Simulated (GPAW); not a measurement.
# Angle-resolved view of monolayer CdCl2, part 2 of 3

Wanted: the bands by layer, the work function or ionisation potential, and valence spectra of monolayer CdCl2. Spin–orbit coupling is left out of the bands unless a step names it.

GPAW 26.7.0; DFT, PBEsol, PAW datasets of GPAW, plane waves, scalar-relativistic.

So far, gap on the k-mesh (eV): step 2 (the crystal that the slab is cut from) 2.83.

**3. Relaxation**

System of this step: CdCl2. The cell holds 3 atoms: 2 Cl and 1 Cd. Its edges and angles: a = 4.112 Å, b = 4.115 Å, c = 17.821 Å, α = 90.0°, β = 90.0°, γ = 89.9°. It derives from CdCl2. How the cell was made: sheets cut from a layered crystal; 1 sheet. Regions: L1, 1 atom (1 Cl); L2, 1 atom (1 Cd); L3, 1 atom (1 Cl). Vacuum lies along c.

Levels and vacuum steps follow bond lengths, so the atoms are relaxed first.

run.py reads:

```python
import json
import numpy as np
from ase import Atoms
from ase.parallel import paropen
from gpaw import GPAW, PW, FermiDirac, Mixer, MixerDif, setup_paths
from ase.constraints import FixAtoms
from ase.optimize import BFGS
from ase.filters import FrechetCellFilter

setup_paths.insert(0, '.')
atoms = Atoms(['Cl', 'Cd', 'Cl'],
              cell=[[4.112113, 0.0, 0.0], [0.006558, 4.115303, 0.0], [0.0, 0.0, 17.82076]],
              scaled_positions=[[0.341986, 0.173159, 0.579143], [0.84398, 0.164572, 0.499872], [0.827239, 0.665573, 0.420857]],
              pbc=(True, True, True))
params = dict(mode=PW(420),
              xc='PBEsol',
              kpts={'size': (6, 6, 1), 'gamma': True},
              occupations=FermiDirac(0.02),
              nbands=-8,
              maxiter=200,
              txt='gs.txt',
              mixer=Mixer(0.05, 8, 80))
atoms.calc = calc = GPAW(**params)
opt = BFGS(FrechetCellFilter(atoms, mask=[1, 1, 0, 0, 0, 1]), trajectory='relax.traj', logfile='relax.log')
done = opt.run(fmax=0.03, steps=45)
atoms.get_potential_energy()
ef = calc.get_fermi_level()
nk, ns = len(calc.get_ibz_k_points()), calc.get_number_of_spins()
out = dict(free=atoms.get_potential_energy(force_consistent=True), ef=ef, nel=calc.get_number_of_electrons(), cell=atoms.cell[:], frac=atoms.get_scaled_positions(wrap=False),
           eig=[[calc.get_eigenvalues(k, s) for k in range(nk)] for s in range(ns)], forces=atoms.get_forces(apply_constraint=False), done=bool(done))
out['v'] = calc.get_electrostatic_potential().mean(axis=(0, 1))
with paropen('out.json', 'w') as f:
    json.dump(out, f, default=lambda a: a.tolist())
```

The run is started by

```
$ gpaw-setup -f PBEsol Cl > setup.log
$ gpaw-setup -f PBEsol Cd > setup.log
$ OMP_NUM_THREADS=1 mpirun -n 4 gpaw python run.py > run.log
```

Numbers of over 12 decimals in the logs are rounded to 6 here.

The log of the run:

```text
__  _  _
 | _ |_)|_||  |
 |__||  | ||/\| - 26.7.0

units:  Angstrom and eV
cores:  4
OpenMP: True

Versions:

Paths:

Git-hashes:

OMP_NUM_THREADS: 1

Environment variables:
  GPAW_CPUPY:          False
  GPAW_DEBUG:          False
  GPAW_MPI_BACKEND:    cgpaw
  GPAW_MPI_OPTIONS:    None
  GPAW_NO_C_EXTENSION: False
  GPAW_NO_GPU_MPI:     False
  GPAW_TRACE:          False
  GPAW_USE_GPUS:       False

Input parameters:
  mode=PW(ecut=420.0),
  kpts=MonkhorstPack(size=(6, 6, 1), gamma=True),
  maxiter=200,
  mixer=Pulay(name='pulay', nmaxold=8, beta=0.05, weight=80, sigma=0.015, g_ss=None),
  nbands=-8,
  occupations=Occupations(name='fermi-dirac', width=0.02, fixmagmom=False),
  xc=XC(name='PBEsol')

Diagonalizing LCAO Hamiltonian
Converting LCAO to pw mode

       Cl

            CdCl

Atoms  # Å, Bohr magnetons
|   | symbol |        x |        y |         z |    initial magnetic moments |
|---|--------|----------|----------|-----------|-----------------------------|
| 0 |     Cl | 1.407421 | 0.712602 | 10.320768 | ( 0.0000,  0.0000,  0.0000) |
| 1 |     Cd | 3.471620 | 0.677264 |  8.908099 | ( 0.0000,  0.0000,  0.0000) |
| 2 |     Cl | 3.406065 | 2.739035 |  7.499992 | ( 0.0000,  0.0000,  0.0000) |

Unit cell  # Å
| periodic |        x |        y |         z |   lengths |    angles |
|----------|----------|----------|-----------|-----------|-----------|
|      yes | 4.112113 | 0.000000 |  0.000000 |  4.112113 | 90.000000 |
|      yes | 0.006558 | 4.115303 |  0.000000 |  4.115308 | 90.000000 |
|      yes | 0.000000 | 0.000000 | 17.820760 | 17.820760 | 89.908696 |

Number of symmetries: 1
Symmetry operations  # r_c * U_cc + t_c -> r_c
|   | kind |            matrix            |
|---|------|------------------------------|
| 0 |  E   |  1, 0, 0,  0, 1, 0,  0, 0, 1 |

BZ-sampling:
  Number of BZ points: 36
  Number of IBZ points: 20

  Monkhorst-Pack size: [6, 6, 1]
  Monkhorst-Pack shift: [0.083333, 0.083333, 0.0]

K-points  # in reciprocal-cell coordinates
|     |                                coordinates |     weight |
|-----|--------------------------------------------|------------|
|   0 | (  0.00000000,   0.00000000,   0.00000000) | 0.02777778 |
|   1 | (  0.00000000,   0.16666667,   0.00000000) | 0.05555556 |
|   2 | (  0.00000000,   0.33333333,   0.00000000) | 0.05555556 |
|   3 | (  0.00000000,   0.50000000,   0.00000000) | 0.02777778 |
|   4 | (  0.16666667,  -0.33333333,   0.00000000) | 0.05555556 |
|   5 | (  0.16666667,  -0.16666667,   0.00000000) | 0.05555556 |
|   6 | (  0.16666667,   0.00000000,   0.00000000) | 0.05555556 |
|   7 | (  0.16666667,   0.16666667,   0.00000000) | 0.05555556 |
|   8 | (  0.16666667,   0.33333333,   0.00000000) | 0.05555556 |
|   9 | (  0.16666667,   0.50000000,   0.00000000) | 0.05555556 |
| ... |                                            |            |
|  19 | (  0.50000000,   0.50000000,   0.00000000) | 0.02777778 |

Plane wave coefficients: 5918
Cutoff: 420.0 eV

Spin-components: 1 (collinear spins)
Bands:           21
Projectors:      16
Spin-degeneracy: 2
Datatype:        complex128

  Storage: CPU
  Wave functions: 39_426_240 bytes (9_856_560 per core)
  Projectors: 43_181_120 bytes (10_795_280 per core)

Parallelization:
  kpt:    4
  domain: 1
  band:   1

Density:
  Valence electrons: 26.0
  Components: 1
  Grid points: [20 20 90]
  Charge: 0.0  # |e|

Potential:
  Grid points: [20 20 90]

species:
  Cl:
    name:    Chlorine
    Z:       17.0
    valence: 7
    core:    10
    charge:  0.0  # [|e|]
    compensation charges:
      type: gauss
      rc: 0.25  # [Å]
      lmax: 2
    cutoffs:
      filter: 1.40  # [Å]
      core: 1.49  # [Å]
    projectors
    | kind |    occ | energy [eV] | rcut [Å] |
    |------|--------|-------------|----------|
    |   3s |  2.000 |     -20.615 |    0.794 |
    |   3p |  5.000 |      -8.561 |    0.794 |
    |    s |        |       6.597 |    0.794 |
    |    p |        |      18.651 |    0.794 |
    |    d |        |       0.000 |    0.794 |

    Using partial waves for Cl as LCAO basis

  Cd:
    name:    Cadmium
    Z:       48.0
    valence: 12
    core:    36
    charge:  0.0  # [|e|]
    compensation charges:
      type: gauss
      rc: 0.38  # [Å]
      lmax: 2
    cutoffs:
      filter: 2.12  # [Å]
      core: 2.62  # [Å]
    projectors
    | kind |    occ | energy [eV] | rcut [Å] |
    |------|--------|-------------|----------|
    |   5s |  2.000 |      -5.696 |    1.191 |
    |   5p |  0.000 |      -1.145 |    1.228 |
    |   4d | 10.000 |     -11.735 |    1.164 |
    |    s |        |      21.516 |    1.191 |
    |    p |        |      26.066 |    1.228 |
    |    d |        |      15.476 |    1.164 |

    Using partial waves for Cd as LCAO basis

Reference energy: -177174.518728  # eV

eigensolver:
  PPCG
  Converge bands: occupied
  niter=2

density mixing:
  Pulay-Mixer
  Linear mixing parameters: 0.05
  Old densities: 8
  Fourier metric: weight=80, sigma=0.015

occupation numbers:
  Fermi-Dirac:
    width: 0.0200  # eV

poisson solver:
  ecut: 3360.0  # eV

xc functional:
  name: PBEsol with 2 nearest neighbor stencil

Initialization done in: 2.137 s

convergence criteria:
- Maximum [total energy] change in last 3 cyles: 0.0005 eV / valence electron
- Maximum integral of absolute [dens]ity change: 0.0001 electrons / valence electron
- Maximum integral of absolute [eigenst]ate change: 4e-08 eV^2 / valence electron
maximum number of iterations: 200

SCF iterations
|iter     |     time |      energy | eigst |  dens |
|---------|----------|-------------|-------|-------|
|iter:   1|       0s |   -8.891763 | -0.62 |       |
|iter:   2|       1s |   -8.745596 | -1.85 | -1.19 |
|iter:   3|       2s |   -8.230203 | -1.40 | -1.22 |
|iter:   4|       2s |   -8.210426 | -2.26 | -1.49 |
|iter:   5|       3s |   -8.182772 | -2.46 | -1.57 |
|iter:   6|       4s |   -8.181453 | -3.68 | -2.21 |
|iter:   7|       4s |   -8.180152c| -3.37 | -2.30 |
|iter:   8|       5s |   -8.179580c| -4.24 | -2.69 |
|iter:   9|       6s |   -8.179611c| -5.13 | -2.90 |
|iter:  10|       6s |   -8.179552c| -5.32 | -3.17 |
|iter:  11|       7s |   -8.179551c| -5.88 | -3.58 |
|iter:  12|       8s |   -8.179547c| -6.21 | -3.68 |
|iter:  13|       8s |   -8.179548c| -7.37 | -4.12c|
|iter:  14|       9s |   -8.179548c| -7.40c| -4.34c|

Converged in 14 steps
SCF loop duration: 8.886 s (0.635 s/step)
Energy contributions relative to reference atoms: (reference = -177174.518728)

Energy contributions:
  Kinetic:          19.251346
  Coulomb:         -18.149107
  Zero:              0.107019
[...]
Kinetic:          22.475780
  Coulomb:         -20.735671
  Zero:              0.106585
  External:          0.000000
  Xc:              -10.031530
  Entropy:          -0.000000
  Spinorbit:         0.000000
  ----------------------------
  Free energy:      -8.184837
  Extrapolated:     -8.184837

dipole moment: (7.991564, -7.599487, -0.001128)  # |e|*Ang

Fermi level: -3.726
Eigenvalues  # (at kpt = [0.000, 0.000, 0.000])
| band index |      eig [eV] | occ [0-2] |
|------------|---------------|-----------|
[...]
|        ... |               |           |
[...]
Gap: 3.638 eV
Transition (v -> c):
  (s=0, k=0, n=12, [0.00, 0.00, 0.00]) -> (s=0, k=0, n=13, [0.00, 0.00, 0.00])
No difference between direct/indirect transitions

Stress tensor  # eV/Ang^3
|         x |         y |        z |
|-----------|-----------|----------|
[...]
Stress computation time: 0.925  # s

Forces  # eV/Ang
|        x |        y |        z |
|----------|----------|----------|
| -0.00287 | -0.00352 | -0.05253 |  # Cl   0
| -0.00414 |  0.00312 |  0.02024 |  # Cd   1
|  0.00647 |  0.00066 |  0.03254 |  # Cl   2

Force computation time: 0.090  # s
Interpolating wave functions to new cell

       Cl

            Cd
             Cl

Atoms  # Å, Bohr magnetons
|   | symbol |        x |        y |         z |    initial magnetic moments |
|---|--------|----------|----------|-----------|-----------------------------|
| 0 |     Cl | 1.303449 | 0.655487 | 10.453429 | ( 0.0000,  0.0000,  0.0000) |
| 1 |     Cd | 3.219961 | 0.633151 |  8.909442 | ( 0.0000,  0.0000,  0.0000) |
| 2 |     Cl | 3.179649 | 2.546508 |  7.366646 | ( 0.0000,  0.0000,  0.0000) |

Unit cell  # Å
| periodic |        x |        y |         z |   lengths |    angles |
|----------|----------|----------|-----------|-----------|-----------|
|      yes | 3.823617 | 0.000242 |  0.000000 |  3.823617 | 90.000000 |
|      yes | 0.006340 | 3.821502 |  0.000000 |  3.821507 | 90.000000 |
|      yes | 0.000000 | 0.000000 | 17.820760 | 17.820760 | 89.901309 |

Number of symmetries: 1
Symmetry operations  # r_c * U_cc + t_c -> r_c
|   | kind |            matrix            |
|---|------|------------------------------|
| 0 |  E   |  1, 0, 0,  0, 1, 0,  0, 0, 1 |

BZ-sampling:
  Number of BZ points: 36
  Number of IBZ points: 20

  Monkhorst-Pack size: [6, 6, 1]
  Monkhorst-Pack shift: [0.083333, 0.083333, 0.0]

K-points  # in reciprocal-cell coordinates
|     |                                coordinates |     weight |
|-----|--------------------------------------------|------------|
[...]
|   3 | (  0.00000000,   0.50000000,   0.00000000) | 0.02777778 |
|   4 | (  0.16666667,  -0.33333333,   0.00000000) | 0.05555556 |
|   5 | (  0.16666667,  -0.16666667,   0.00000000) | 0.05555556 |
|   6 | (  0.16666667,   0.00000000,   0.00000000) | 0.05555556 |
|   7 | (  0.16666667,   0.16666667,   0.00000000) | 0.05555556 |
|   8 | (  0.16666667,   0.33333333,   0.00000000) | 0.05555556 |
|   9 | (  0.16666667,   0.50000000,   0.00000000) | 0.05555556 |
| ... |                                            |            |
|  19 | (  0.50000000,   0.50000000,   0.00000000) | 0.02777778 |

Plane wave coefficients: 5116
Cutoff: 420.0 eV

Spin-components: 1 (collinear spins)
Bands:           21
Projectors:      16
Spin-degeneracy: 2
Datatype:        complex128

  Storage: CPU
  Wave functions: 34_211_520 bytes (8_552_880 per core)
  Projectors: 37_469_760 bytes (9_367_440 per core)

Parallelization:
  kpt:    4
  domain: 1
  band:   1

Density:
  Valence electrons: 26.0
  Components: 1
  Grid points: [20 20 90]
  Charge: 0.0  # |e|

Potential:
  Grid points: [20 20 90]

species:
  Cl:
    name:    Chlorine
    Z:       17.0
    valence: 7
    core:    10
    charge:  0.0  # [|e|]
    compensation charges:
      type: gauss
      rc: 0.25  # [Å]
      lmax: 2
    cutoffs:
      filter: 1.40  # [Å]
      core: 1.49  # [Å]
    projectors
    | kind |    occ | energy [eV] | rcut [Å] |
    |------|--------|-------------|----------|
    |   3s |  2.000 |     -20.615 |    0.794 |
    |   3p |  5.000 |      -8.561 |    0.794 |
    |    s |        |       6.597 |    0.794 |
    |    p |        |      18.651 |    0.794 |
    |    d |        |       0.000 |    0.794 |

    Using partial waves for Cl as LCAO basis

  Cd:
    name:    Cadmium
    Z:       48.0
    valence: 12
    core:    36
    charge:  0.0  # [|e|]
    compensation charges:
      type: gauss
      rc: 0.38  # [Å]
      lmax: 2
    cutoffs:
      filter: 2.12  # [Å]
      core: 2.62  # [Å]
    projectors
    | kind |    occ | energy [eV] | rcut [Å] |
    |------|--------|-------------|----------|
    |   5s |  2.000 |      -5.696 |    1.191 |
    |   5p |  0.000 |      -1.145 |    1.228 |
    |   4d | 10.000 |     -11.735 |    1.164 |
    |    s |        |      21.516 |    1.191 |
    |    p |        |      26.066 |    1.228 |
    |    d |        |      15.476 |    1.164 |

    Using partial waves for Cd as LCAO basis

Reference energy: -177174.518728  # eV

eigensolver:
  PPCG
  Converge bands: occupied
  niter=2

density mixing:
  Pulay-Mixer
  Linear mixing parameters: 0.05
  Old densities: 8
  Fourier metric: weight=80, sigma=0.015

occupation numbers:
  Fermi-Dirac:
    width: 0.0200  # eV

poisson solver:
  ecut: 3360.0  # eV

xc functional:
  name: PBEsol with 2 nearest neighbor stencil

Initialization done in: 0.431 s

convergence criteria:
- Maximum [total energy] change in last 3 cyles: 0.0005 eV / valence electron
- Maximum integral of absolute [dens]ity change: 0.0001 electrons / valence electron
- Maximum integral of absolute [eigenst]ate change: 4e-08 eV^2 / valence electron
maximum number of iterations: 200

SCF iterations
|iter     |     time |      energy | eigst |  dens |
|---------|----------|-------------|-------|-------|
|iter:   1|      82s |   -8.221968 | -1.61 |       |
|iter:   2|      83s |   -8.212640 | -3.61 | -1.90 |
|iter:   3|      83s |   -8.184619 | -2.24 | -1.96 |
|iter:   4|      84s |   -8.184649 | -4.14 | -2.71 |
|iter:   5|      85s |   -8.184388c| -4.08 | -2.74 |
|iter:   6|      85s |   -8.184371c| -5.61 | -3.15 |
|iter:   7|      86s |   -8.184434c| -6.13 | -3.14 |
|iter:   8|      87s |   -8.184436c| -6.27 | -3.78 |
|iter:   9|      87s |   -8.184436c| -7.66c| -4.23c|

Converged in 9 steps
SCF loop duration: 5.602 s (0.622 s/step)
Energy contributions relative to reference atoms: (reference = -177174.518728)

Energy contributions:
  Kinetic:          22.847490
  Coulomb:         -21.031703
  Zero:              0.104804
  External:          0.000000
  Xc:              -10.105026
  Entropy:          -0.000000
  Spinorbit:         0.000000
  ----------------------------
  Free energy:      -8.184436
  Extrapolated:     -8.184436

dipole moment: (7.993265, -7.600648, -0.000587)  # |e|*Ang

Fermi level: -3.584
Eigenvalues  # (at kpt = [0.000, 0.000, 0.000])
| band index |      eig [eV] | occ [0-2] |
|------------|---------------|-----------|
[...]
|        ... |               |           |
[...]
|         16 |         2.542 |     0.000 |
|         17 |         3.321 |     0.000 |
|         18 |         3.969 |     0.000 |
|         19 |         4.496 |     0.000 |
|         20 |         4.711 |     0.000 |

Gap: 3.657 eV
Transition (v -> c):
  (s=0, k=0, n=12, [0.00, 0.00, 0.00]) -> (s=0, k=0, n=13, [0.00, 0.00, 0.00])
No difference between direct/indirect transitions

Stress tensor  # eV/Ang^3
|         x |         y |        z |
|-----------|-----------|----------|
|  0.000063 | -0.000006 | 0.000056 |
| -0.000006 | -0.000072 | 0.000025 |
|  0.000056 |  0.000025 | 0.002084 |

Stress computation time: 0.903  # s

Forces  # eV/Ang
|        x |        y |        z |
|----------|----------|----------|
| -0.00315 | -0.00375 | -0.01709 |  # Cl   0
| -0.00374 |  0.00269 |  0.01293 |  # Cd   1
|  0.00709 |  0.00094 |  0.00533 |  # Cl   2

Force computation time: 0.090  # s
```

Elapsed: 93 s, on 4 MPI ranks of Intel Xeon Platinum 8375C at 2.90GHz (Ice Lake), shared host.

The steps of the relaxation:

```csv
step,energy less that of the first step (eV),largest force (eV/Å),volume (Å³)
1,0.0000,0.1367,301.57
2,-0.0040,0.1096,300.22
3,-0.0059,0.3156,286.39
4,-0.0107,0.2451,287.72
5,-0.0160,0.1756,287.89
6,-0.0227,0.0383,284.41
7,-0.0229,0.1013,278.22
8,-0.0052,0.1620,262.29
9,-0.0053,0.0527,260.67
10,-0.0049,0.0178,260.40
```

```csv
cell as run,before,after,change
a (Å),4.112,3.824,-7.0 %
b (Å),4.115,3.822,-7.1 %
```

The atoms that moved most (Å, along periodic axes as changes of fractional coordinates times the final cell, across vacuum about the mean position):

```csv
atom,dx,dy,dz,length
Cl3,0.012,0.003,-0.133,0.134
Cl1,-0.005,-0.006,0.133,0.133
Cd2,-0.008,0.004,0.001,0.009
```

Final coordinates:

```xyz
3
Lattice="3.8236 0.0002 0.0000 0.0063 3.8215 0.0000 0.0000 0.0000 17.8208" Properties=species:S:1:pos:R:3
Cl    1.3034    0.6555   10.4534
Cd    3.2200    0.6332    8.9094
Cl    3.1796    2.5465    7.3666
```

This step gave:

* free energy: -8.184 eV
* Fermi energy: -3.584 eV
* gap on the k-mesh: 3.657 eV
* ionisation potential, upper face: 7.843 eV
* upper vacuum level less the lowest empty level (Kohn–Sham affinity): 4.186 eV
* ionisation potential, lower face: 7.843 eV

The relaxation ends with a reported largest force of 0.018 eV/Å.

(Continued in part 3 of 3.)

[Logs are printed without paths, hosts, clocks, repeated set-up lines and the standing remarks that a program may print on its own settings, such as how far it seeks lower states.]

[Hosts, paths, dates, database ids (printed as entryN), source tags and the programs' standing remarks are cut or masked in the printed files.]

[Maps of the electrostatic potential energy from the unnamed code leave out the sawtooth potential of an applied field or a dipole correction, so their vacuum need not be flat; work functions include it.]
